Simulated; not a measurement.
**GaN (F-43m):Lu_Ga, thermodynamic levels from a 54-atom cell**

Charge states of Lu_Ga in GaN (F-43m), set against the band edges. Model: a cell of 54 host atoms with 1 Ga taken out and 1 Lu put in.

Calculated with an electronic-structure code; place-levels on r2SCAN runs: charge-transition levels and formation energies with image-charge correction and potential alignment at the atomic sites; PAW set soft_1.

**1. The structure**

The cell holds 54 atoms: 26 Ga, 27 N and 1 Lu. Cell: a = 9.542 Å, b = 9.542 Å, c = 9.542 Å, α = 60.0°, β = 60.0°, γ = 60.0°. It derives from GaN (space group F-43m). Nearest the centre at fractional (0.333, 0.667, 0.667): Lu35 at 0.00 Å, N30 at 1.95 Å, N18 at 1.95 Å, N34 at 1.95 Å, N36 at 1.95 Å, Ga33 at 3.18 Å, Ga17 at 3.18 Å, Ga29 at 3.18 Å.

Coordinates:

```xyz
54
Lattice="0.0000 6.7473 6.7473 6.7473 0.0000 6.7473 6.7473 6.7473 0.0000" Properties=species:S:1:pos:R:3 pbc="T T T"
Ga    0.0000    0.0000    0.0000
N     1.1245    1.1245    1.1245
Ga    2.2491    2.2491    0.0000
N     3.3736    3.3736    1.1245
Ga    4.4982    4.4982    0.0000
N     5.6227    5.6227    1.1245
Ga    2.2491    0.0000    2.2491
N     3.3736    1.1245    3.3736
Ga    4.4982    2.2491    2.2491
N     5.6227    3.3736    3.3736
Ga    6.7473    4.4982    2.2491
N     7.8718    5.6227    3.3736
Ga    4.4982    0.0000    4.4982
N     5.6227    1.1245    5.6227
Ga    6.7473    2.2491    4.4982
N     7.8718    3.3736    5.6227
Ga    8.9964    4.4982    4.4982
N    10.1209    5.6227    5.6227
Ga    0.0000    2.2491    2.2491
N     1.1245    3.3736    3.3736
Ga    2.2491    4.4982    2.2491
N     3.3736    5.6227    3.3736
Ga    4.4982    6.7473    2.2491
N     5.6227    7.8718    3.3736
Ga    2.2491    2.2491    4.4982
N     3.3736    3.3736    5.6227
Ga    4.4982    4.4982    4.4982
N     5.6227    5.6227    5.6227
Ga    6.7473    6.7473    4.4982
N     7.8718    7.8718    5.6227
Ga    4.4982    2.2491    6.7473
N     5.6227    3.3736    7.8718
Ga    6.7473    4.4982    6.7473
N     7.8718    5.6227    7.8718
Lu    8.9964    6.7473    6.7473
N    10.1209    7.8718    7.8718
Ga    0.0000    4.4982    4.4982
N     1.1245    5.6227    5.6227
Ga    2.2491    6.7473    4.4982
N     3.3736    7.8718    5.6227
Ga    4.4982    8.9964    4.4982
N     5.6227   10.1209    5.6227
Ga    2.2491    4.4982    6.7473
N     3.3736    5.6227    7.8718
Ga    4.4982    6.7473    6.7473
N     5.6227    7.8718    7.8718
Ga    6.7473    8.9964    6.7473
N     7.8718   10.1209    7.8718
Ga    4.4982    4.4982    8.9964
N     5.6227    5.6227   10.1209
Ga    6.7473    6.7473    8.9964
N     7.8718    7.8718   10.1209
Ga    8.9964    8.9964    8.9964
N    10.1209   10.1209   10.1209
```

Known beforehand: the electronic dielectric constant, 6.00, and the static one, 10.56, computed on the host (DFPT, PBEsol, on the r2SCAN cell), and a cell off the functional's own equilibrium shifts the ionic part.

The cell's shortest repeat is 9.5 Å.

**2. Charge states**

A transition level is the Fermi level at which two charge states cost the same, so each charge needs its own total energy, at its own relaxed structure.

Each atom starts 0.05 Å or so off its site in a random direction: a symmetric start keeps its symmetry, and would miss off-centre moves and Jahn–Teller distortions. Forces are taken on a 2×2×2 shifted mesh. The cell holds 1 electron more than the neutral one, with a uniform background that keeps it neutral on the whole. The electron count is odd, so at least one spin is unpaired; this run locks the moment at 1 μB.

The sampling was tested on the host first: at the k-points planned (1x1x1 shifted 0.25 0.25 0.25) its energy lies 0.067 eV an atom from the dense-mesh value, so the final energies take a denser sampling.

One of the inputs; charge, spin and start change from state to state.

The input, qm1_M1.relax/input.yaml:

```yaml
crystal:
  lattice:
    - [0.0, 6.74729083, 6.74729083]
    - [6.74729083, 0.0, 6.74729083]
    - [6.74729083, 6.74729083, 0.0]
  atoms:
    - { symbol: Ga, position: [0.0, 0.0, 0.0] }
    - { symbol: "N", position: [0.08333333, 0.08333333, 0.08333333] }
    - { symbol: Ga, position: [0.0, 0.0, 0.33333333] }
    - { symbol: "N", position: [0.08333333, 0.08333333, 0.41666667] }
    - { symbol: Ga, position: [0.0, 0.0, 0.66666667] }
    - { symbol: "N", position: [0.08333333, 0.08333333, 0.75] }
    - { symbol: Ga, position: [0.0, 0.33333333, 0.0] }
    - { symbol: "N", position: [0.08333333, 0.41666667, 0.08333333] }
    - { symbol: Ga, position: [0.0, 0.33333333, 0.33333333] }
    - { symbol: "N", position: [0.08333333, 0.41666667, 0.41666667] }
    - { symbol: Ga, position: [0.0, 0.33333333, 0.66666667] }
    - { symbol: "N", position: [0.08333333, 0.41666667, 0.75] }
    - { symbol: Ga, position: [0.0, 0.66666667, 0.0] }
    - { symbol: "N", position: [0.08333333, 0.75, 0.08333333] }
    - { symbol: Ga, position: [0.0, 0.66666667, 0.33333333] }
    - { symbol: "N", position: [0.08333333, 0.75, 0.41666667] }
    - { symbol: Ga, position: [0.0, 0.66666667, 0.66666667] }
    - { symbol: "N", position: [0.08333333, 0.75, 0.75] }
    - { symbol: Ga, position: [0.33333333, 0.0, 0.0] }
    - { symbol: "N", position: [0.41666667, 0.08333333, 0.08333333] }
    - { symbol: Ga, position: [0.33333333, 0.0, 0.33333333] }
    - { symbol: "N", position: [0.41666667, 0.08333333, 0.41666667] }
    - { symbol: Ga, position: [0.33333333, 0.0, 0.66666667] }
    - { symbol: "N", position: [0.41666667, 0.08333333, 0.75] }
    - { symbol: Ga, position: [0.33333333, 0.33333333, 0.0] }
    - { symbol: "N", position: [0.41666667, 0.41666667, 0.08333333] }
    - { symbol: Ga, position: [0.33333333, 0.33333333, 0.33333333] }
    - { symbol: "N", position: [0.41666667, 0.41666667, 0.41666667] }
    - { symbol: Ga, position: [0.33333333, 0.33333333, 0.66666667] }
    - { symbol: "N", position: [0.41666667, 0.41666667, 0.75] }
    - { symbol: Ga, position: [0.33333333, 0.66666667, 0.0] }
    - { symbol: "N", position: [0.41666667, 0.75, 0.08333333] }
    - { symbol: Ga, position: [0.33333333, 0.66666667, 0.33333333] }
    - { symbol: "N", position: [0.41666667, 0.75, 0.41666667] }
    - { symbol: Lu, position: [0.33333333, 0.66666667, 0.66666667] }
    - { symbol: "N", position: [0.41666667, 0.75, 0.75] }
    - { symbol: Ga, position: [0.66666667, 0.0, 0.0] }
    - { symbol: "N", position: [0.75, 0.08333333, 0.08333333] }
    - { symbol: Ga, position: [0.66666667, 0.0, 0.33333333] }
    - { symbol: "N", position: [0.75, 0.08333333, 0.41666667] }
    - { symbol: Ga, position: [0.66666667, 0.0, 0.66666667] }
    - { symbol: "N", position: [0.75, 0.08333333, 0.75] }
    - { symbol: Ga, position: [0.66666667, 0.33333333, 0.0] }
    - { symbol: "N", position: [0.75, 0.41666667, 0.08333333] }
    - { symbol: Ga, position: [0.66666667, 0.33333333, 0.33333333] }
    - { symbol: "N", position: [0.75, 0.41666667, 0.41666667] }
    - { symbol: Ga, position: [0.66666667, 0.33333333, 0.66666667] }
    - { symbol: "N", position: [0.75, 0.41666667, 0.75] }
    - { symbol: Ga, position: [0.66666667, 0.66666667, 0.0] }
    - { symbol: "N", position: [0.75, 0.75, 0.08333333] }
    - { symbol: Ga, position: [0.66666667, 0.66666667, 0.33333333] }
    - { symbol: "N", position: [0.75, 0.75, 0.41666667] }
    - { symbol: Ga, position: [0.66666667, 0.66666667, 0.66666667] }
    - { symbol: "N", position: [0.75, 0.75, 0.75] }
  host:
    repeats: [3, 3, 3]
    atoms:
      - { symbol: Ga, position: [0.0, 0.0, 0.0] }
      - { symbol: "N", position: [0.25, 0.25, 0.25] }
total_charge: -1
basis:
  ecutwfc: 500
  xc_grid: 2
hamiltonian:
  xc: r2scan
  pseudopotentials: { kind: paw, paw: { folder: soft_1 } }
kpoints:
  mp_grid: { grid: [2, 2, 2], shift: [0.5, 0.5, 0.5] }
magnetization:
  spin_polarized: true
  initial_magnetization: 1
  spin_locking: { lock_magnetization: hard }
scf:
  occupations: { method: fixed }
  max_iter: 100
output:
  forces: true
  charged_corrections:
    epsilon: 6.0
    static_epsilon: 10.56
    defect_position: [0.333333, 0.666667, 0.666667]
relax:
  f_tol: 0.02
  max_steps: 80
  random_displacement: { amplitude: 0.05, seed: 28 }
checkpoint:
  write: "../qm1_M1.relax.run"
  compress: false
  write_wavefunctions: true
  write_every: 100000
```

Run with:

```bash
> dft run input.yaml --threads 8 --pin off --max-ram 15073MiB --backend cpu --events-out ev --progress --plain --runs-dir out
```

The run of this state that the levels use, under r2SCAN:

The input, qm1_M1.point/input.yaml:

```yaml
crystal:
  checkpoint: "../qm1_M1.relax.run"
  host: checkpoint
total_charge: -1
basis:
  ecutwfc: 500
  xc_grid: 2
hamiltonian:
  xc: r2scan
  pseudopotentials: { kind: paw, paw: { folder: soft_1 } }
kpoints:
  mp_grid: { grid: [2, 2, 2], shift: [0.5, 0.5, 0.5] }
magnetization:
  spin_polarized: true
  initial_magnetization: 1
  spin_locking: { lock_magnetization: hard }
scf:
  occupations: { method: fixed }
  max_iter: 100
output:
  forces: true
  eigenvalues: true
  charged_corrections:
    epsilon: 6.0
    static_epsilon: 10.56
    defect_position: [0.333333, 0.666667, 0.666667]
  eigenstates: { localisation: true }
  populations: true
  efg: {}
  band_densities: [{ bands: [v1, v1] }, { bands: [c1, c1] }]
  write_density: true
  write_potential: true
  volumetric_format: npy
  elf: true
checkpoint:
  read: "../qm1_M1.relax.run"
  write: "../qm1_M1.point.run"
  compress: false
  write_wavefunctions: false
  write_every: 100000
```

Relaxations under r2SCAN at a 2×2×2 shifted mesh; times on 8 threads of INTEL XEON PLATINUM 8581C at 2.10GHz (Emerald Rapids), shared host:

```tsv
charge	moment (μB)	occupations	outcome	steps	largest displacement against the far atoms (Å)	time
−1	1	fixed	converged	6	0.17	3.8 min
0	0	fixed	converged	5	0.17	86 s
+1	1	fixed	converged	7	0.18	5.8 min
```

Single points under r2SCAN at a 2×2×2 shifted mesh; times on 8 threads of INTEL XEON PLATINUM 8581C at 2.10GHz (Emerald Rapids), shared host:

```tsv
charge	moment (μB)	occupations	outcome	time
−1	1	fixed	converged	36 s
0	0	fixed	converged	19 s
+1	1	fixed	converged	30 s
```

Distances (Å) from Lu35 to the nearest atoms after relaxation with r2SCAN:

```tsv
charge	moment (μB)	1.	2.	3.	4.	5.	6.
−1	1	N 2.11	N 2.11	N 2.11	N 2.11	Ga 3.21	Ga 3.21
0	0	N 2.11	N 2.11	N 2.11	N 2.11	Ga 3.21	Ga 3.21
+1	1	N 2.12	N 2.12	N 2.12	N 2.12	Ga 3.19	Ga 3.20
```

**3. Placing the levels, r2SCAN**

A charged cell interacts with its images and the background, and its potential has another zero than the host's. place-levels removes the first by a point-charge model, screened by the static dielectric constant since the ions have relaxed around the charge, and the second by comparing potentials at atoms far from the defect.

The host is a run of the defect-free crystal in the same cutoffs, grids and k-points, so that basis and sampling errors cancel in part in the differences. The host is run in a cell of 2 atoms on a matching mesh. Its band edges are searched through the zone by a band path, so the gap is smaller than, or equal to, that on the mesh. Chemical potentials are energies per atom of Ga (alpha-Ga (Cmce)) and Lu (hcp), run with the same functional and cutoff.

The input, levels.point.yaml:

```yaml
host:
  run: host.point.run
states: [qm1_M1.point.run, q0.point.run, qp1_M1.point.run]
geometry_from:
  qm1_M1.point.run: qm1_M1.relax.run
  q0.point.run: q0.relax.run
  qp1_M1.point.run: qp1_M1.relax.run
  host.point.run: host.relax.run
chemical_potentials:
  Ga:
    energy: -3790.270342
    dataset: <sha256 of the dataset>
  Lu:
    energy: -14744.268682
    dataset: "<sha256 of the dataset>"
epsilon: 6.0
static_epsilon: 10.56
vertical:
  - { from: qm1_M1.point.run, to: qm1_M1.point_neutral.run }
  - { from: qp1_M1.point.run, to: qp1_M1.point_neutral.run }
```

Run with:

```bash
> dft place-levels levels.point.yaml -- --threads 8 --pin off --max-ram 15073MiB
```

Numbers of over 12 decimals in the logs are rounded to 6 here.

Output:

```text
[... repeated set-up lines and file paths are left out, and long positions are rounded to six places ...]
(+1/0) 0.011 eV beneath the valence edge (-0.318 eV without the band-filling correction), in the valence band
(0/-1) 2.195 eV above the valence edge (+3.718 eV without the band-filling correction), in the conduction band
formation energy of charge +1: -1.109 eV with the Fermi level at the valence edge
formation energy of charge 0: -1.120 eV with the Fermi level at the valence edge
formation energy of charge -1: +1.075 eV with the Fermi level at the valence edge
vertical -1 to 0: no energy, since no alignment is typed
  the change from vertical[0].from (qm1_M1.point.run) to vertical[0].to (qm1_M1.point_neutral.run): by its potential at epsilon 6 it stands at 0.014 0.346 0.347, with an rms radius of about 4.9 Å (2.8 2.8 2.8 Å across the planes of the cell's vectors); [...]
vertical +1 to 0: no energy, since no alignment is typed
  the change from vertical[1].from (qp1_M1.point.run) to vertical[1].to (qp1_M1.point_neutral.run): by its potential at epsilon 6 it stands at 0.568 0.886 0.900, with an rms radius of about 5.0 Å (2.9 2.9 2.9 Å across the planes of the cell's vectors); [...]
  edges by r2scan, gap 2.168 eV; the host is sampled to repeats of 19.08 Å
  the defect's cells are sampled to repeats of 19.08 Å, like sampling
  charge +1: -123726.4086 eV with its correction of +0.480 eV, at epsilon 10.56, aligned at sites: +0.2488 eV, mean over 19 atomic sites at or beyond 4.77 Å from the defect at [0.3333, 0.6667, 0.6667], with +0.000000 for the charge's moments and without [...]
  charge 0: +0.000 eV for its dipole among its images, +0.000 omitted
  charge -1: -123704.1091 eV with its correction of -0.248 eV, at epsilon 10.56, aligned at sites: +0.4793 eV, mean over 19 atomic sites at or beyond 4.77 Å from the defect at [0.3333, 0.6667, 0.6667], with +0.000000 for the charge's moments and without [...]
  of states[2] (qp1_M1.point.run): it parts from the run at its places by a charge that spreads by about 2.9 Å along one vector (1.3 Å or more is wide), by its potential at epsilon 6, taken for that of held ions (one typed too small widens it), where the cell [...]
  of states[1] (q0.point.run): its alignment with the host at atomic sites is doubtful: the mean over the far sites moves by +0.0933 eV from their farther parts to their nearer, more than 0.05 eV. [...]
  of states[0] (qm1_M1.point.run): it parts from the run at its places by a charge that spreads by about 2.8 Å along one vector (1.3 Å or more is wide), by its potential at epsilon 6, taken for that of held ions (one typed too small widens it), where the cell [...]
  of vertical[0].from (qm1_M1.point.run): stability_check_not_made; [...]
  of vertical[1].from (qp1_M1.point.run): band_overlap_at_count; stability_check_not_made; of the run under geometry_from: band_overlap_at_count; [...]
```

Wall time 0.29 s (8 threads of INTEL XEON PLATINUM 8581C at 2.10GHz (Emerald Rapids), shared host).

Levels between the charges placed, in eV above the valence top:

```tsv
	gap (eV)	(+1/0)	(0/−1)
r2SCAN	2.17	-0.01	2.20
```

Corrections by state:

```tsv
charge	moment (μB)	image terms and alignment (eV)	band filling (eV)	ε used	over the lowest of its charge, as the program ranks them, band filling apart (eV)
+1	1.0	0.480	-0.307	10.56	0.000
0	0.0	0.000	-	-	0.000
−1	1.0	-0.248	-1.523	10.56	0.000
```

The charged structures listed were also run neutral, and place-levels reads from each pair, by the potential or the spins, how wide the charge is by which they differ; that can be the carrier of either run.

```tsv
charge	rms radius (Å)	spread where it is widest against the cell (Å)	wide from (Å)	reading
+1	5.0	2.92	1.35	wide
−1	4.9	2.81	1.35	wide
```

The neutral runs of these pairs need not share the spin of the lowest neutral state, and very wide values only mean spread over the cell.

From the program's caveats on the states, each cut to its opening words:

- charge +1 (1 μB): it parts from the run at its places by a charge that spreads by about 2.9 Å along one vector (1.3 Å or more is wide), by its potential at epsilon 6, taken for [...]
- charge +1 (1 μB): a band-filling correction moves a carrier to the host's band edge, which changes its energy by -0.307 eV
- charge +1 (1 μB): its alignment with the host at atomic sites is doubtful: the mean over the far sites moves by +0.0801 eV from their farther parts to their nearer, more than [...]
- charge +1 (1 μB): filled levels lie above empty ones at the fixed electron count
- charge +1 (1 μB), −1 (1 μB): flagged: stability check not made
- charge 0: its alignment with the host at atomic sites is doubtful: the mean over the far sites moves by +0.0933 eV from their farther parts to their nearer, more than [...]
- charge −1 (1 μB): it parts from the run at its places by a charge that spreads by about 2.8 Å along one vector (1.3 Å or more is wide), by its potential at epsilon 6, taken for [...]
- charge −1 (1 μB): a band-filling correction moves a carrier to the host's band edge, which changes its energy by -1.523 eV

The host's formation energy from the elements is -0.646 eV per atom; it sets how far the chemical potentials can move.

Formation energies (eV), Ga-rich (Δμ(Ga) = 0.00 eV, Δμ(N) = -1.29 eV, Δμ(Lu) = 0.00 eV):

```tsv
charge	Fermi level at the valence top	at the conduction bottom
+1	-1.11	1.06
0	-1.12	-1.12
−1	1.08	-1.09
```

Formation energies (eV), N-rich (Δμ(N) = 0.00 eV, Δμ(Ga) = -1.29 eV, Δμ(Lu) = 0.00 eV):

```tsv
charge	Fermi level at the valence top	at the conduction bottom
+1	-2.40	-0.23
0	-2.41	-2.41
−1	-0.22	-2.38
```

**4. What came out**

```
gap of the host                                                          : 2.17 eV (r2SCAN)
level (plus 1/0)                                                         : 0.01 eV below the valence top (-0.32 eV above the valence top without the band-filling term)
level (0/minus 1)                                                        : 2.20 eV above the valence top, past the conduction bottom (3.72 eV above the valence top without the band-filling term)
lowest of the charges placed, just above the valence top (0.02 eV)       : 0
lowest of the charges placed, just below the conduction bottom (0.02 eV) : 0
lowest formation energy at mid-gap of the charges run, Ga-rich           : -1.12 eV
lowest formation energy at mid-gap of the charges run, N-rich            : -2.41 eV
```

**Reading.** Of the charges placed (−1, 0 and +1), 0 is the lowest from 0.02 eV above the valence top to 0.02 eV below the conduction bottom, a gap of 2.17 eV. States placed: +1 at 1 μB; 0 at 0 μB; −1 at 1 μB. Other spin states or structures, where not listed, weren't placed. The program finds carriers beyond a band edge of the host and adds a band-filling term at charge −1 (-1.52 eV) and +1 (-0.31 eV); steps to such a charge show no bound level, and a defect level inside a band would be read the same way. Lu is taken at its element; compounds, which aren't counted here, bound the chemical potentials and would shift these formation energies. The lowest formation energy (Ga-rich and N-rich) is negative across the gap, so the defect would form by itself: these chemical potentials lie beyond what competing compounds allow, or the host is unstable against it. The program doubts the alignment of potentials for at least one state, a sign that the cell is small. Limits: r2SCAN makes the gap too small and tends to spread out bound carriers; where a gas molecule sets a chemical potential or the host's formation energy, its binding is uncorrected; spin–orbit coupling, which can matter with heavy atoms, is left out.

[Logs are printed without paths, hosts, clocks, repeated set-up lines and the standing remarks that a program may print on its own settings, such as how far it seeks lower states.]

[Hosts, paths, dates, database ids (printed as entryN), source tags and the programs' standing remarks are cut or masked in the printed files.]

[Where a table of states has a column of steps, it counts the stored structures, which are thinned; the runs took as many ionic steps or more.]

[A defect's name tells the site on which it was built; relaxed atoms can leave that site.]

[For some hosts the program warned that the k-mesh of the response run may be too coarse for force constants and the static dielectric constant; such warnings are not shown here.]
